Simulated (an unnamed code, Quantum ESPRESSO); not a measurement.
# AlN (F-43m): what a setting does to the phonons, part 2 of 5

Which settings are enough for the phonons of AlN (F-43m)?

Quantum ESPRESSO 7.5; DFT LDA, scalar-relativistic, plane waves, PseudoDojo stringent norm-conserving pseudopotentials.

So far. Step 2 (A first look): A gap of 3.3 eV opens on this mesh, so the crystal is taken as an insulator; the start stands at -4.8 GPa. Step 4 (Self-consistent run for the response): The cell stands at 0.012 GPa, close enough for phonons. The relaxed cell has a = 4.333 Å (conventional setting).

### Step 5. Zone-centre response

At q = 0 one unit cell holds all displacements; symmetry groups them into irreducible representations that are solved one by one. The response to a field gives ε∞ and the Born charges, which polar modes need.

ph.in reads:

```
phonons
 &inputph
    prefix='x',
    outdir='./tmp',
    fildyn='g.dyn',
    tr2_ph=1.0d-18,
    epsil=.true.,
 /
0.000000000000 0.000000000000 0.000000000000
```

Launch:

```bash
> OMP_NUM_THREADS=1 mpirun -n 2 ph.x -nk 2 -in ph.in > ph.out
```

Output:

```text
[banners, grids, parts of the stress and lines that vanish by symmetry left out]
[banner, memory and clock lines left out]
Program PHONON v.7.5

     ./tmp/x.save/

     IMPORTANT: XC functional enforced from input :
     Exchange-correlation= PW
                           (   1   4   0   0   0   0   0)
     Any further DFT definition will be discarded
     Please, verify this is what you really want

     G-vector sticks info

     Reading collected, re-writing distributed wavefunctions in ./tmp/

     Number and degeneracy of irreps per q-point
       N         xq(1)         xq(2)         xq(3)   N irreps
       1   0.000000000   0.000000000   0.000000000       2
        3   3

     Calculation of q =    0.0000000   0.0000000   0.0000000

     phonons

     bravais-lattice index     =            0
     lattice parameter (alat)  =       5.7899  a.u.
     unit-cell volume          =     137.2472 (a.u.)^3
     number of atoms/cell      =            2
     number of atomic types    =            2
     kinetic-energy cut-off    =      84.0000  Ry
     charge density cut-off    =     336.0000  Ry
     convergence threshold     =      1.0E-18
     beta                      =       0.7000
     number of iterations used =            4
     Exchange-correlation= PW
                           (   1   4   0   0   0   0   0)

     celldm(1)=    5.78992  celldm(2)=    0.00000  celldm(3)=    0.00000
     celldm(4)=    0.00000  celldm(5)=    0.00000  celldm(6)=    0.00000

     crystal axes: (cart. coord. in units of alat)
               a(1) = ( -0.7071  0.0000  0.7071 )
               a(2) = (  0.0000  0.7071  0.7071 )
               a(3) = ( -0.7071  0.7071  0.0000 )

     reciprocal axes: (cart. coord. in units 2 pi/alat)
               b(1) = ( -0.7071 -0.7071  0.7071 )
               b(2) = (  0.7071  0.7071  0.7071 )
               b(3) = ( -0.7071  0.7071 -0.7071 )

     Atoms inside the unit cell:

     Cartesian axes

     site n.  atom      mass           positions (alat units)
        1  Al     26.9815   tau(    1) = (    0.00000    0.00000    0.00000  )
        2  N      14.0070   tau(    2) = (   -1.06066    1.06066    1.06066  )

     Computing dynamical matrix for
                    q = (   0.0000000   0.0000000   0.0000000 )

     25 Sym.Ops. (with q -> -q+G )

     G cutoff =  285.3154  (  14211 G-vectors)     FFT grid: ( 36, 36, 36)
     number of k points=    29
                       cart. coord. in units 2pi/alat
        k(    1) = (   0.0000000   0.0000000   0.0000000), wk =   0.0039062
        k(    2) = (  -0.0883883   0.0883883  -0.0883883), wk =   0.0312500
        k(    3) = (  -0.1767767   0.1767767  -0.1767767), wk =   0.0312500
        [... further k-points left out ...]

     PseudoPot. # 1 for Al read from file:
     ./pseudo/Al.upf
     Pseudo is Norm-conserving + core correction, Zval =  3.0
     Using radial grid of 1854 points,  6 beta functions with:
                l(1) =   0
                l(2) =   0
                l(3) =   1
                l(4) =   1
                l(5) =   2
                l(6) =   2

     PseudoPot. # 2 for N  read from file:
     ./pseudo/N.upf
     Pseudo is Norm-conserving + core correction, Zval =  5.0
     Using radial grid of 1058 points,  4 beta functions with:
                l(1) =   0
                l(2) =   0
                l(3) =   1
                l(4) =   1

     Mode symmetry, T_d (-43m)  point group:

     Electric field:
     Dielectric constant
     Born effective charges as d Force / d E

     Atomic displacements:
     There are    2 irreducible representations

     Representation     1      3 modes -  To be done

     Representation     2      3 modes -  To be done

     Alpha used in Ewald sum =   2.8000

     Electric Fields Calculation

      iter #   1   av.it.:   7.0
      thresh= 1.000E-02 alpha_mix =  0.700 |ddv_scf|^2 =  5.069E-08

      iter #   2   av.it.:  11.9
      thresh= 2.251E-05 alpha_mix =  0.700 |ddv_scf|^2 =  4.248E-10

      iter #   3   av.it.:  12.4
      thresh= 2.061E-06 alpha_mix =  0.700 |ddv_scf|^2 =  3.178E-11

      iter #   4   av.it.:  12.3
      thresh= 5.638E-07 alpha_mix =  0.700 |ddv_scf|^2 =  2.981E-13

      iter #   5   av.it.:  11.4
      thresh= 5.459E-08 alpha_mix =  0.700 |ddv_scf|^2 =  5.115E-16

      iter #   6   av.it.:  12.2
      thresh= 2.262E-09 alpha_mix =  0.700 |ddv_scf|^2 =  3.784E-18

      iter #   7   av.it.:  12.4
      thresh= 1.945E-10 alpha_mix =  0.700 |ddv_scf|^2 =  3.995E-20

     End of electric fields calculation

          Dielectric constant in cartesian axis

          (       4.500017199      -0.000000000       0.000000000 )
          (      -0.000000000       4.500017199      -0.000000000 )
          (       0.000000000      -0.000000000       4.500017199 )

          Effective charges (d Force / dE) in cartesian axis without acoustic sum rule applied (asr)

           atom    1  Al    Mean Z*:        2.52838
      Ex  (        2.52838        0.00000       -0.00000 )
      Ey  (       -0.00000        2.52838        0.00000 )
      Ez  (       -0.00000        0.00000        2.52838 )
           atom    2  N     Mean Z*:       -2.53146
      Ex  (       -2.53146        0.00000       -0.00000 )
      Ey  (        0.00000       -2.53146        0.00000 )
      Ez  (       -0.00000        0.00000       -2.53146 )

          Effective charges Sum: Mean:       -0.00308
             -0.00308        0.00000       -0.00000
              0.00000       -0.00308        0.00000
             -0.00000        0.00000       -0.00308

          Effective charges (d Force / dE) in cartesian axis with asr applied:
           atom    1  Al    Mean Z*:        2.52992
      E*x (        2.52992       -0.00000       -0.00000 )
      E*y (       -0.00000        2.52992       -0.00000 )
      E*z (        0.00000       -0.00000        2.52992 )
           atom    2  N     Mean Z*:       -2.52992
      E*x (       -2.52992        0.00000        0.00000 )
      E*y (        0.00000       -2.52992        0.00000 )
      E*z (       -0.00000        0.00000       -2.52992 )

     Representation #   1 modes #   1   2   3

     Self-consistent Calculation

      iter #   1   av.it.:   8.0
      thresh= 1.000E-02 alpha_mix =  0.700 |ddv_scf|^2 =  5.680E-07

      iter #   2   av.it.:  12.4
      thresh= 7.536E-05 alpha_mix =  0.700 |ddv_scf|^2 =  5.316E-09

      iter #   3   av.it.:  12.4
      thresh= 7.291E-06 alpha_mix =  0.700 |ddv_scf|^2 =  8.196E-11

      iter #   4   av.it.:  12.6
      thresh= 9.053E-07 alpha_mix =  0.700 |ddv_scf|^2 =  7.456E-13

      iter #   5   av.it.:  12.3
      thresh= 8.635E-08 alpha_mix =  0.700 |ddv_scf|^2 =  1.873E-15

      iter #   6   av.it.:  12.2
      thresh= 4.328E-09 alpha_mix =  0.700 |ddv_scf|^2 =  1.896E-17

      iter #   7   av.it.:  12.4
      thresh= 4.355E-10 alpha_mix =  0.700 |ddv_scf|^2 =  2.104E-19

     End of self-consistent calculation

     Convergence has been achieved

     Representation #   2 modes #   4   5   6

     Self-consistent Calculation

      iter #   1   av.it.:   5.8
      thresh= 1.000E-02 alpha_mix =  0.700 |ddv_scf|^2 =  3.424E-09

      iter #   2   av.it.:  12.6
      thresh= 5.851E-06 alpha_mix =  0.700 |ddv_scf|^2 =  2.204E-10

      iter #   3   av.it.:  12.3
      thresh= 1.485E-06 alpha_mix =  0.700 |ddv_scf|^2 =  3.893E-12

      iter #   4   av.it.:  12.4
      thresh= 1.973E-07 alpha_mix =  0.700 |ddv_scf|^2 =  3.255E-14

      iter #   5   av.it.:  12.9
      thresh= 1.804E-08 alpha_mix =  0.700 |ddv_scf|^2 =  1.401E-16

      iter #   6   av.it.:  12.8
      thresh= 1.184E-09 alpha_mix =  0.700 |ddv_scf|^2 =  5.436E-18

      iter #   7   av.it.:  12.6
      thresh= 2.331E-10 alpha_mix =  0.700 |ddv_scf|^2 =  1.760E-20

     End of self-consistent calculation

     Convergence has been achieved

     Number of q in the star =    1
     List of q in the star:
          1   0.000000000   0.000000000   0.000000000

          Dielectric constant in cartesian axis

          (       4.500017199      -0.000000000       0.000000000 )
          (      -0.000000000       4.500017199      -0.000000000 )
          (       0.000000000      -0.000000000       4.500017199 )

          Effective charges (d Force / dE) in cartesian axis without acoustic sum rule applied (asr)

           atom    1  Al    Mean Z*:        2.52838
      Ex  (        2.52838        0.00000       -0.00000 )
      Ey  (       -0.00000        2.52838        0.00000 )
      Ez  (       -0.00000        0.00000        2.52838 )
           atom    2  N     Mean Z*:       -2.53146
      Ex  (       -2.53146        0.00000       -0.00000 )
      Ey  (        0.00000       -2.53146        0.00000 )
      Ez  (       -0.00000        0.00000       -2.53146 )

          Effective charges Sum: Mean:       -0.00308
             -0.00308        0.00000       -0.00000
              0.00000       -0.00308        0.00000
             -0.00000        0.00000       -0.00308

          Effective charges (d Force / dE) in cartesian axis with asr applied:
           atom    1  Al    Mean Z*:        2.52992
      E*x (        2.52992       -0.00000       -0.00000 )
      E*y (       -0.00000        2.52992       -0.00000 )
      E*z (        0.00000       -0.00000        2.52992 )
           atom    2  N     Mean Z*:       -2.52992
      E*x (       -2.52992        0.00000        0.00000 )
      E*y (        0.00000       -2.52992        0.00000 )
      E*z (       -0.00000        0.00000       -2.52992 )

     Diagonalizing the dynamical matrix

     q = (    0.000000000   0.000000000   0.000000000 )

 **************************************************************************
     freq (    1) =       0.034453 [THz] =       1.149227 [cm-1]
     freq (    2) =       0.034453 [THz] =       1.149227 [cm-1]
     freq (    3) =       0.034453 [THz] =       1.149227 [cm-1]
     freq (    4) =      20.071159 [THz] =     669.501791 [cm-1]
     freq (    5) =      20.071159 [THz] =     669.501791 [cm-1]
     freq (    6) =      20.071159 [THz] =     669.501791 [cm-1]
 **************************************************************************

     Mode symmetry, T_d (-43m)  point group:

     freq (   1-   3) =          1.1  [cm-1]   --> T_2  G_15 P_4   I+R
     freq (   4-   6) =        669.5  [cm-1]   --> T_2  G_15 P_4   I+R
```

This step gave:

| Property | Result |
| --- | --- |
| miss of the charge sum rule | 0.003080 e |
| largest acoustic frequency at the zone centre before the sum rule | 1.15 cm⁻¹ |
| highest optical zone-centre mode (no LO-TO term) | 669.5 cm⁻¹ |
| lowest optical zone-centre mode | 669.5 cm⁻¹ |
| mean high-frequency dielectric constant | 4.5 |
| largest Born charge in size (third of the trace) | 2.531 e |

Born charge (rows field, columns displacement), before the sum rule (e), principal values of the symmetric part by kind of site:

| atom | atoms with these values | low | middle | high | mean |
| --- | --- | --- | --- | --- | --- |
| Al1 | 1 | 2.53 | 2.53 | 2.53 | 2.53 |
| N2 | 1 | -2.53 | -2.53 | -2.53 | -2.53 |

In full for N2:

```
-2.53  0.00  0.00
 0.00 -2.53  0.00
 0.00  0.00 -2.53
```

High-frequency dielectric tensor:

```
4.50 0.00 0.00
0.00 4.50 0.00
0.00 0.00 4.50
```

The acoustic modes at Γ come out as far as 1.1 cm⁻¹ from zero, where they should vanish, a small numerical error; the Born charges miss their sum rule by 0.0031 e, which is good.

### Step 6. Zone-centre analysis

A rigid shift of the crystal must cost nothing, but grids and finite bases break this; the acoustic sum rule is imposed before the matrix is diagonalised again. With Born charges the intensities follow, and the static dielectric tensor.

dynmat.in reads:

```
 &input
    fildyn='g.dyn',
    asr='simple',
    fileig='dynmat.eig',
    lperm=.true.,
 /
```

Launch:

```bash
> dynmat.x -in dynmat.in > dynmat.out
```

Output:

```text
[banner, memory and clock lines left out]
Program DYNMAT v.7.5

     Reading Dynamical Matrix from file g.dyn
     ...Force constants read
     ...epsilon and Z* read
     A direction for q was not specified:TO-LO splitting will be absent

     Polarizability (A^3 units)
     multiply by 0.461537 for Clausius-Mossotti correction
         5.664573   -0.000000    0.000000
        -0.000000    5.664573   -0.000000
         0.000000   -0.000000    5.664573

     IR activities are in (D/A)^2/amu units

# mode   [cm-1]    [THz]      IR
    1     -0.00   -0.0000    0.0000
    2      0.00    0.0000    0.0000
    3      0.00    0.0000    0.0000
    4    669.50   20.0711   16.0152
    5    669.50   20.0711   16.0152
    6    669.50   20.0711   16.0152

Electronic dielectric permittivity tensor (relative, adimensional)
         4.500017   -0.000000    0.000000
        -0.000000    4.500017   -0.000000
         0.000000   -0.000000    4.500017

 ... with zone-center polar mode contributions
         8.246969    0.000000    0.000000
         0.000000    8.246969    0.000000
         0.000000    0.000000    8.246969
```

This step gave:

* mean static dielectric constant: 8.247

Unit eigenvectors of the mass-weighted matrix after the sum rule; no LO-TO term. Modes at Γ, with each element's share of the kinetic energy:

| mode | frequency (cm⁻¹) | symmetry | Al % | N % |
| --- | --- | --- | --- | --- |
| 1 | 0.0 | acoustic | 66 | 34 |
| 2 | 0.0 | acoustic | 66 | 34 |
| 3 | 0.0 | acoustic | 66 | 34 |
| 4 | 669.5 | T2 | 34 | 66 |
| 5 | 669.5 | T2 | 34 | 66 |
| 6 | 669.5 | T2 | 34 | 66 |

Displacements in mode 4 (669.5 cm⁻¹), the largest set to 1:
```
Al1  0.00 -0.52  0.47
N2   0.00  1.00 -0.90
```

Degenerate modes summed, no LO-TO term. Infrared lines, with heights relative to the strongest:

| position (cm⁻¹) | lines merged | label | IR intensity, relative |
| --- | --- | --- | --- |
| 670 | 3 | T2 | 100 |

Static dielectric tensor (ions relaxed, fixed cell):

```
8.25 0.00 0.00
0.00 8.25 0.00
0.00 0.00 8.25
```

The rule moves no optical mode by more than 0.1 cm⁻¹.

### Step 7. Modes along a direction of q (1 0 0)

A longitudinal polar mode sets up a macroscopic field that stiffens it; the term hangs on the direction from which q goes to zero.

dynmat.in reads:

```
 &input
    fildyn='g.dyn',
    asr='simple',
    fileig='dynmat.eig',
    q(1)=1.0,
    q(2)=0.0,
    q(3)=0.0,
 /
```

Launch:

```bash
> dynmat.x -in dynmat.in > dynmat.out
```

Output:

```text
[banner, memory and clock lines left out]
Program DYNMAT v.7.5

     Reading Dynamical Matrix from file g.dyn
     ...Force constants read
     ...epsilon and Z* read

     Polarizability (A^3 units)
     multiply by 0.461537 for Clausius-Mossotti correction
         5.664573   -0.000000    0.000000
        -0.000000    5.664573   -0.000000
         0.000000   -0.000000    5.664573

     IR activities are in (D/A)^2/amu units

# mode   [cm-1]    [THz]      IR
    1     -0.00   -0.0000    0.0000
    2      0.00    0.0000    0.0000
    3      0.00    0.0000    0.0000
    4    669.50   20.0711   16.0152
    5    669.50   20.0711   16.0152
    6    906.34   27.1713   16.0152
```

This step gave:

| Property | Result |
| --- | --- |
| highest mode moved by the LO-TO term | 906.3 cm⁻¹ |

Zone-centre frequencies as printed; negative means imaginary. Modes:

| mode | frequency (cm⁻¹) |
| --- | --- |
| 1 | 0 |
| 2 | 0 |
| 3 | 0 |
| 4 | 669.5 |
| 5 | 669.5 |
| 6 | 906.3 |

The field moves one mode, from 670 to 906 cm⁻¹; the others stay.

### Step 8. Ground state, cutoff 29 Ry

Energy, stress and frequencies converge at unlike rates, so the cutoff is scanned on the frequencies themselves.

scf.in reads:

```
 &control
    calculation='scf',
    prefix='x',
    outdir='./tmp',
    pseudo_dir='./pseudo',
    tprnfor=.true.,
    tstress=.true.,
 /
 &system
    ibrav=0,
    nat=2,
    ntyp=2,
    ecutwfc=29.0,
    occupations='fixed',
    nbnd=6,
 /
 &electrons
    conv_thr=1.0d-12,
    mixing_beta=0.7,
    electron_maxstep=100,
 /
ATOMIC_SPECIES
 Al     26.9815  Al.upf
 N      14.0070  N.upf
CELL_PARAMETERS angstrom
    -2.166501375    0.000000000    2.166501375
     0.000000000    2.166501375    2.166501375
    -2.166501375    2.166501375    0.000000000
ATOMIC_POSITIONS crystal
 Al     0.000000000   0.000000000   0.000000000
 N      0.750000000   0.750000000   0.750000000
K_POINTS automatic
 8 8 8 0 0 0
```

Launch:

```bash
> OMP_NUM_THREADS=1 mpirun -n 2 pw.x -nk 2 -in scf.in > scf.out
```

Output:

```text
[banners, grids, parts of the stress and lines that vanish by symmetry left out]
[banner, memory and clock lines left out]
Program PWSCF v.7.5

[...]
kinetic-energy cutoff     =      29.0000  Ry
     charge density cutoff     =     116.0000  Ry
     scf convergence threshold =      1.0E-12
[...]
Exchange-correlation= SLA  PW   NOGX NOGC
                           (   1   4   0   0   0   0   0)
[...]
24 Sym. Ops. (no inversion) found
[...]
number of k points=    29
[...]
End of self-consistent calculation
[...]
highest occupied, lowest unoccupied level (ev):     7.2315   10.2449
!    total energy              =     -25.33564203 Ry
[...]
convergence has been achieved in  16 iterations
[...]
atom    1 type  1   force =     0.00000000    0.00000000   -0.00000000
     atom    2 type  2   force =     0.00000000   -0.00000000    0.00000000
     Total force =     0.000000     Total SCF correction =     0.000000
[...]
total   stress  (Ry/bohr**3)                   (kbar)     P=     -686.93
[...]
XML data file, charge density, pseudopotentials, collected wavefunctions
```

### Step 9. Zone-centre response, cutoff 29 Ry

It starts from a fresh copy of the ground state of step 8.

Changes to ph.in since step 5:

```diff
@@ -4,3 +4,3 @@
     outdir='./tmp',
-    fildyn='g.dyn',
+    fildyn='s.dyn',
     tr2_ph=1.0d-18,
```

Launch:

```bash
> OMP_NUM_THREADS=1 mpirun -n 2 ph.x -nk 2 -in ph.in > ph.out
```

Output:

```text
[banners, grids, parts of the stress and lines that vanish by symmetry left out]
[banner, memory and clock lines left out]
Program PHONON v.7.5

[...]
Exchange-correlation= PW
                           (   1   4   0   0   0   0   0)
[...]
kinetic-energy cut-off    =      29.0000  Ry
     charge density cut-off    =     116.0000  Ry
     convergence threshold     =      1.0E-18
[...]
Exchange-correlation= PW
                           (   1   4   0   0   0   0   0)
[...]
q = (   0.0000000   0.0000000   0.0000000 )
     25 Sym.Ops. (with q -> -q+G )
     G cutoff =   98.5017  (   2891 G-vectors)     FFT grid: ( 20, 20, 20)
     number of k points=    29
[...]
Mode symmetry, T_d (-43m)  point group:
[...]
Dielectric constant
[...]
End of electric fields calculation
          Dielectric constant in cartesian axis
          (       4.766429033      -0.000000000       0.000000000 )
[...]
Ey  (       -0.00000        2.50095       -0.00000 )
      Ez  (        0.00000       -0.00000        2.50095 )
           atom    2  N     Mean Z*:       -2.51072
      Ex  (       -2.51072        0.00000       -0.00000 )
      Ey  (        0.00000       -2.51072       -0.00000 )
      Ez  (        0.00000       -0.00000       -2.51072 )
          Effective charges Sum: Mean:       -0.00977
[...]
Effective charges (d Force / dE) in cartesian axis with asr applied:
           atom    1  Al    Mean Z*:        2.50583
[...]
atom    2  N     Mean Z*:       -2.50583
[...]
q = (    0.000000000   0.000000000   0.000000000 )
[...]
freq (    1) =       0.480456 [THz] =      16.026281 [cm-1]
     freq (    2) =       0.480456 [THz] =      16.026281 [cm-1]
     freq (    3) =       0.480456 [THz] =      16.026281 [cm-1]
     freq (    4) =      20.981357 [THz] =     699.862740 [cm-1]
     freq (    5) =      20.981357 [THz] =     699.862740 [cm-1]
     freq (    6) =      20.981357 [THz] =     699.862740 [cm-1]
[...]
Mode symmetry, T_d (-43m)  point group:
     freq (   1-   3) =         16.0  [cm-1]   --> T_2  G_15 P_4   I+R
     freq (   4-   6) =        699.9  [cm-1]   --> T_2  G_15 P_4   I+R
```

### Step 10. Ground state, cutoff 42 Ry

Changes to scf.in since step 8:

```diff
@@ -12,3 +12,3 @@
     ntyp=2,
-    ecutwfc=29.0,
+    ecutwfc=42.0,
     occupations='fixed',
```

Launch:

```bash
> OMP_NUM_THREADS=1 mpirun -n 2 pw.x -nk 2 -in scf.in > scf.out
```

Output:

```text
[banners, grids, parts of the stress and lines that vanish by symmetry left out]
[banner, memory and clock lines left out]
Program PWSCF v.7.5

[...]
kinetic-energy cutoff     =      42.0000  Ry
     charge density cutoff     =     168.0000  Ry
     scf convergence threshold =      1.0E-12
[...]
Exchange-correlation= SLA  PW   NOGX NOGC
                           (   1   4   0   0   0   0   0)
[...]
24 Sym. Ops. (no inversion) found
[...]
number of k points=    29
[...]
End of self-consistent calculation
[...]
highest occupied, lowest unoccupied level (ev):     6.9641   10.1828
!    total energy              =     -25.60561509 Ry
[...]
convergence has been achieved in  17 iterations
[...]
atom    1 type  1   force =    -0.00000000    0.00000000    0.00000000
     atom    2 type  2   force =     0.00000000    0.00000000    0.00000000
     Total force =     0.000000     Total SCF correction =     0.000000
[...]
total   stress  (Ry/bohr**3)                   (kbar)     P=     -292.57
[...]
XML data file, charge density, pseudopotentials, collected wavefunctions
```

(Part 2 of 5 ends here.)

[Host names and launcher messages were left out of these logs when they were recorded.]

[Logs are printed without paths, hosts, clocks, repeated set-up lines and the standing remarks that a program may print on its own settings, such as how far it seeks lower states.]

[Hosts, paths, dates, database ids (printed as entryN), source tags and the programs' standing remarks are cut or masked in the printed files.]
